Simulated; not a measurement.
# H_i (bond centre, by O) (+1) in a 80-atom cell of Al2O3 (R-3c), part 2 of 2

Wanted: the geometry of H_i (bond centre, by O) at charge +1 in Al2O3 (R-3c), and the states that it brings. We take a cell of 80 host atoms with 1 H put in.

Plane-wave PAW DFT, PBEsol; relaxation and single points of a defect supercell at fixed charge in a uniform background.

So far: The starting structure; Geometry, PBEsol.

**3. Single point on the relaxed structure**

Level of this step: plane-wave PAW DFT, PBEsol; single point of a charged defect supercell on the structure relaxed with PBEsol.

The relaxed structure is kept and the sampling changed to a 2×2×2 shifted mesh. This run also reports how far each state near the gap is spread.

The sampling is now a 2×2×2 shifted mesh.

Input file qp1.point/input.yaml:

```yaml
crystal:
  checkpoint: "../qp1.relax.run"
  host: checkpoint
total_charge: 1
basis:
  ecutwfc: 420
  xc_grid: 2
hamiltonian:
  xc: pbesol
kpoints:
  mp_grid: { grid: [2, 2, 2], shift: [0.5, 0.5, 0.5] }
scf:
  occupations: { method: fermi_dirac, width: 0.01 }
  max_iter: 80
output:
  forces: true
  eigenvalues: true
  charged_corrections:
    epsilon: [3.3, 3.3, 3.26]
    static_epsilon: [9.72, 9.72, 11.81]
    defect_position: [0.525524, 0.35206, 0.448988]
  eigenstates: { localisation: true }
  populations: true
  band_densities: [{ bands: [v1, v1] }, { bands: [c1, c1] }]
  write_density: true
  write_potential: true
  volumetric_format: npy
checkpoint:
  read: "../qp1.relax.run"
  write: "../qp1.point.run"
  compress: false
  write_wavefunctions: false
  write_every: 100000
```

On the command line:

```bash
$ dft run input.yaml --threads 8 --pin off --max-ram 22609MiB --backend cpu --events-out ev --progress --plain --runs-dir out
```

Numbers of over 12 decimals in the logs are rounded to 6 here.

Output:

```text
[...]
crystal.checkpoint: the structure is that of <dir>, a `relax` run, at its step 16: its result, under pbesol at a charge of 1 e; 81 atoms read, 0 with a starting moment; crystal.structure_sha256 for this input is
[...]
Crystal: 81 atoms, lattice volume = 684.980 Å³
Basis set: ecut = 420 eV, 13367 PW (Γ), exchange–correlation on 144×144×144 points (8 copies of the dense FFT grid, shifted against one another)
Bands: 273, of which v1, the nominal top of the filled ones, is band 192 counted from 1 (191 counted from 0)
Symmetry: 1 space group operations
[...]
k-points: 4 of 8 (time reversal used)
[...]
iter 1 solved again at ethr=2.36e-7 eV; its pass at ethr=3.10e-3 eV (dr2=9.06e-4 eV) is discarded
[...]
SCF iter   6: F=-43855.587002 eV  HF=-43855.587002 eV  |F-HF|=2.69e-9  |Δ(HF+E_count)|=   6.89e-8  Δρ=1.18e-6  dr2=7.06e-9  ethr=2.60e-11  ⟨swp⟩=6.5  Hψ=6190  notcnv=0
SCF 1 converged in 6 iterations: F = -43855.587002 eV  dr2 = 7.06e-9
[...]
SCF converged after 6 iterations
Free energy (F): -43855.587002 eV
[...]
Internal energy: -43855.587002 eV  (E = F + TS)
E sigma→0 (E₀):  -43855.587002 eV
Fermi energy:    10.673878 eV
[...]
--- Forces (eV/Å), atoms counted from 1 ---
  atom   1  Al     0.00025504    -0.00186120     0.00651143
  atom   2  Al     0.01531179    -0.00274421     0.00452205
  [... 13 atoms left out ...]
  atom  16  O      0.00270277    -0.00038125    -0.00666406
  [... 1 atom left out ...]
  atom  18  O     -0.00628720     0.00530188    -0.00288583
  [... 1 atom left out ...]
  atom  20  O     -0.01657613     0.00500763     0.00017766
  [... 5 atoms left out ...]
  atom  26  O      0.00231650     0.00976801     0.00449825
  [... 14 atoms left out ...]
  atom  41  Al    -0.00432761    -0.01372992     0.00094978
  [... 5 atoms left out ...]
  atom  47  O     -0.00361181    -0.00530699     0.00038790
  [... 1 atom left out ...]
  atom  49  O      0.02845091    -0.00965067    -0.03688175
  [... 3 atoms left out ...]
  atom  53  Al    -0.01335412     0.01184055     0.02116833
  [... 27 atoms left out ...]
  atom  81  H     -0.02191189    -0.00069803     0.01484427
  max |Σ_I F_I| component: 3.09e-6 eV/Å
[...]
F Makov-Payne    = n/a  (the rows are of the electrons' constant alone; dft place-levels tells what screens the charge)
[...]
--- Band table (eV) ---
[...]
[... further k-points left out ...]
--- Löwdin populations: 81 sites ---
  site symbol       q [e]
     0     Al      1.7201
     1     Al      1.7382
  [... 13 atoms left out ...]
    15      O      6.7717
  [... 1 atom left out ...]
    17      O      6.7725
  [... 1 atom left out ...]
    19      O      6.7747
  [... 5 atoms left out ...]
    25      O      6.7773
  [... 14 atoms left out ...]
    40     Al      1.7276
  [... 5 atoms left out ...]
    46      O      6.7756
  [... 1 atom left out ...]
    48      O      6.6401
  [... 3 atoms left out ...]
    52     Al      1.7119
  [... 27 atoms left out ...]
    80      H      0.6246
  spilling = 0.008029 (of n_electrons = 384.000000)
--- Band densities, each state counted as filled ---
  window                                       electrons  max residual (eV)  cut levels
  bands: [v1, v1]                               2.000000             1.7e-9           0
  bands: [c1, c1]                               2.000000             1.0e-4           0
```

The job ended after 40 s (8 threads of Arm Neoverse V2, shared host; peak memory 3.7 GiB).

Under PBEsol at a 2×2×2 shifted mesh the largest force component on this structure is 0.04 eV/Å.

From eigenstates.tsv, first k-point; energies on the run's zero. The participation number counts the atoms that a state is spread over, of 81; bands count from 0.

| spin | band | energy (eV) | occupation | participation | largest share on | share |
| --- | --- | --- | --- | --- | --- | --- |
| both | 186 | 7.306 | 2.00 | 39.6 | O56 | 0.06 |
| both | 187 | 7.321 | 2.00 | 33.4 | O40 | 0.06 |
| both | 188 | 7.338 | 2.00 | 42.0 | O75 | 0.05 |
| both | 189 | 7.357 | 2.00 | 37.5 | O67 | 0.05 |
| both | 190 | 7.509 | 2.00 | 49.2 | O70 | 0.03 |
| both | 191 | 7.522 | 2.00 | 49.3 | O68 | 0.03 |
| both | 192 | 13.823 | 0.00 | 78.8 | H81 | 0.02 |
| both | 193 | 15.292 | 0.00 | 72.7 | H81 | 0.04 |
| both | 194 | 16.051 | 0.00 | 18.2 | H81 | 0.19 |
| both | 195 | 16.388 | 0.00 | 68.2 | Al54 | 0.03 |
| both | 196 | 16.497 | 0.00 | 69.7 | Al54 | 0.03 |

Under PBEsol at the first k-point of a 2×2×2 shifted mesh, the highest filled state is spread over 49 of 81 atoms, and the lowest empty one, 6.30 eV above it, is spread over 79 of 81 atoms.

Löwdin populations of the atoms near the centre, and their excess over far atoms of the same element, which can also hold differences between inequivalent host sites (the log counts sites from 0):

| atom | distance from the centre (Å) | electrons | excess |
| --- | --- | --- | --- |
| O49 | 0.84 | 6.640 | -0.135 |
| Al2 | 1.09 | 1.738 | 0.012 |
| H81 | 1.29 | 0.625 | - |
| O18 | 2.13 | 6.773 | -0.002 |
| O20 | 2.21 | 6.775 | 0.000 |
| O47 | 2.22 | 6.776 | 0.001 |
| O26 | 2.24 | 6.777 | 0.002 |
| Al53 | 2.29 | 1.712 | -0.014 |

Smooth density of the highest filled band in the bc plane at fractional x = 0.526, through the centre, with atoms of O and Al and H within 0.45 Å of it.

Ten steps, logarithmic in the rise over the least value, from '_' (0.000 Å⁻³) to '@' (0.052 Å⁻³), each cell a mean:
```
______....________::----..________......______..--==::..__
__________________..::--::____________..________::--::..__
....__________________....__..::::..______________......__
::----::________....________::==++==::______::----::______
..==++++::____..::==--::____..==**##++::____--**##**--..__
__::**##++::____--**##++::____::++%%%%==..__..++@@@@**::__
__..==****==..__..==####--____..==##%%**--..__..++@@##--__
..__..--==--..____..++##**--....::==++++--..__..==%%@@**--
::____......________::==++==::____..::::..______..==****==
::____________________..::::..____________..::::__..::----
______________..::..______________..______..----::..____..
______..________....______________....______..----::..____
______....__________....__________......______..----::____
______________________..______________....______::::::..__
......____________________..::--::..______________....____
::====--..______..::::..__..::==++==::______::--==::..__..
::==****--..__..--++++--..__..==**##++::__..--**##**==..__
__--##%%**--..__--**%%**--____::++%%##==..__::++@@@@##--__
__::++####++::____--##%%++::__..==##%%**--..__::**@@%%--__
....::==++==::____..++%%##==::..::==**++--..__..==%%@@##==
::..__..::..________::==++==--....::----::______::++****++
::..________........__..::::::..__________..::::....--==--
..________....::----::..________....____....------..__....
____............::----::..______........____..--==--..____
```
Columns run along b (10.3 Å), rows up along c (10.3 Å). Atoms in or near the plane, at fractional coordinates: O at (0.12, 0.28), O at (0.12, 0.77), O at (0.63, 0.28), O at (0.62, 0.78), Al at (0.07, 0.08), O at (0.38, 0.22), Al at (0.07, 0.58), O at (0.37, 0.71), Al at (0.57, 0.07), O at (0.87, 0.22), Al at (0.58, 0.57), O at (0.87, 0.72), H at (0.37, 0.53).

Smooth density of the lowest empty band in the bc plane at fractional x = 0.526, through the centre, with atoms of O and Al and H within 0.45 Å of it.

Ten steps, logarithmic in the rise over the least value, from '_' (0.03 × 1e-2 Å⁻³) to '@' (6.79 × 1e-2 Å⁻³), each cell a mean:
```
--------------::::..__..------------::::::::....__..::----
--------------====--::::--------::::::::::::::::....::--==
--::::--------====++++======--....::::::::::::::::----==--
..__....--====--====++**++==::______..----::......::--==--
..::====..--==--..::--==++++--..====..::--::....::..::----
::::**##++..--::..++++==--====..==**++..::--..--****==..--
--::--****::::--::**@@@@**::==--..==++::..--::..**%%%%==::
------::::..::==----%%@@%%==::==--....____::--::::**##++..
------====--::--======++++--::------::....::::::....::::..
====--==++++==::::++****++====++==--::--::......::::....--
========++**++::..::**%%%%##****++==::----..______..::----
========++++++--::==::**%%%%##****++------::..______::----
--------==++++++--::::::++####**++++==----::::..____::----
------------======--::::==++**++++==----::::::::....::----
::::::::--------================--------::::::::::::------
..____..::----::::::--======::......::----::..__..::------
__::==--..::--..__----::----::..==++::..::::__..--....--::
....++++==..::::..**%%**::::::__==**++..::::..--****--..::
::..::====..::::..==%%%%**..::::..--==::..::::..**%%##--..
::::::....__..--::..==****::..----::......::::..::++**==..
::::::::::....::--::....::..::--------::..::::::..__::....
----::::::::......::::::..::------::::--::..............::
--==--::::--::______..::::----==--::::----..______..::::--
--==--------::..______..------------::::--::______..::----
```
Columns run along b (10.3 Å), rows up along c (10.3 Å). Atoms in or near the plane, at fractional coordinates: O at (0.12, 0.28), O at (0.12, 0.77), O at (0.63, 0.28), O at (0.62, 0.78), Al at (0.07, 0.08), O at (0.38, 0.22), Al at (0.07, 0.58), O at (0.37, 0.71), Al at (0.57, 0.07), O at (0.87, 0.22), Al at (0.58, 0.57), O at (0.87, 0.72), H at (0.37, 0.53).

Electrostatic potential energy in the bc plane at fractional x = 0.526, through the centre, with atoms of O and Al and H within 0.45 Å of it. With pseudopotentials it is smooth inside the atoms' cores, unlike the true potential.

Values in eV, 13 rows by 16 columns, each cell a mean:
```
 13  12   9   9   8   2   4  11  13  12   8   9   8   2   4  11
 12  13  12  12  11   4  -4   4  12  13  13  12  11   4  -3   4
  6 -12   3  10   9  -2   4   6   5 -12   3   9   8  -7   1   6
  4  -8 -12   8   7 -21 -23   3   6  -7 -10   7   6 -19 -25   1
 -6  -5   3  10  10   5  -9   0  -5  -5   2  10  11   9  -3   1
  0  -3  -6   6  10   5   0   9   2  -4  -6   5  10  12  13  11
 12   5   1   6   8   2   3   9  11   6   1   5   7   5  10  13
 13  13  12  12  10   4   2   8  13  13  12  11  10   1  -2   7
  9   5  11  11  11   7   3   5   9   6  11  11  11   7   1   3
  7 -18  -9   7   6 -21 -12   7   7 -17  -8   8   6 -22 -13   7
 -2  -2   1   9   9  -4 -23  -4  -1  -1   1   9   9  -3 -22  -4
 -4  -4  -3   9  12  13  12   9  -4  -4  -3   9  12  13  12   9
  8  -2  -5   5   8   9  13  13   8  -2  -6   4   8   9  13  13
```
Columns run along b (10.3 Å; values clipped at the 3rd and 97th percentile), rows up along c (10.3 Å). Atoms in or near the plane, at fractional coordinates: O at (0.12, 0.28), O at (0.12, 0.77), O at (0.63, 0.28), O at (0.62, 0.78), Al at (0.07, 0.08), O at (0.38, 0.22), Al at (0.07, 0.58), O at (0.37, 0.71), Al at (0.57, 0.07), O at (0.87, 0.22), Al at (0.58, 0.57), O at (0.87, 0.72), H at (0.37, 0.53).

From the caveats of place-levels on the PBEsol run of this state at a 2×2×2 shifted mesh, each cut to its opening words:

- charge +1: it parts from the run at its places by a charge that spreads by about 2.7 Å along one vector (1.4 Å or more is wide), by its potential at epsilon [3.3, 3.3, [...]
- charge +1: its displacements don't fall off away from the defect: farther atoms stand 0.012 Å off the host's places

**4. Outcome**

| Property | Result |
| --- | --- |
| charge | +1 |
| total moment | none, the run has no spin polarisation |
| energy gained in the first finished relaxation of this state as set up | 12.57 eV, from the start as set up |
| largest displacement from the places given at the start | 1.29 Å |
| neighbours of H81 | O 1.02, O 1.67, Al 2.02, Al 2.12, O 2.17, O 2.29, Al 2.33 Å |
| highest filled state at the first k-point | spread over 49 of 81 atoms |
| lowest empty state at the first k-point | 6.30 eV above it, spread over 79 of 81 atoms |

What this shows: At charge +1 the cell relaxes by 12.57 eV from its start (a figure that depends in part on that start) in its first finished relaxation; after the last one (PBEsol) atoms stand up to 1.29 Å from the places given at the start; at the first k-point the highest filled state is spread over 49 of 81 atoms and the lowest empty one lies 6.30 eV above it. place-levels (PBEsol) holds charge +1 at 0 μB, and puts (+1/0) at 4.81 eV (no change of the lowest state) above the valence top, with a gap of 6.03 eV. The energy fell by 12.573 eV from the randomly displaced start; against the sites as typed, H81 ends farthest off, by 1.29 Å, once the mean shift is taken out. H81 ends 1.29 Å from where it was put, so the defect's name tells the start alone. Against a neutral run at the same places, place-levels reads the difference in charge as wide (2.69 Å where it is widest against the cell, wide from 1.36 Å); the carrier so read can be that of either run. Keep in mind: PBEsol makes the gap too small and tends to spread out bound carriers.

[Logs are printed without paths, hosts, clocks, repeated set-up lines and the standing remarks that a program may print on its own settings, such as how far it seeks lower states.]

[Hosts, paths, dates, database ids (printed as entryN), source tags and the programs' standing remarks are cut or masked in the printed files.]

[A defect's name tells the site on which it was built; relaxed atoms can leave that site.]

[For some hosts the program warned that the k-mesh of the response run may be too coarse for force constants and the static dielectric constant; such warnings are not shown here.]
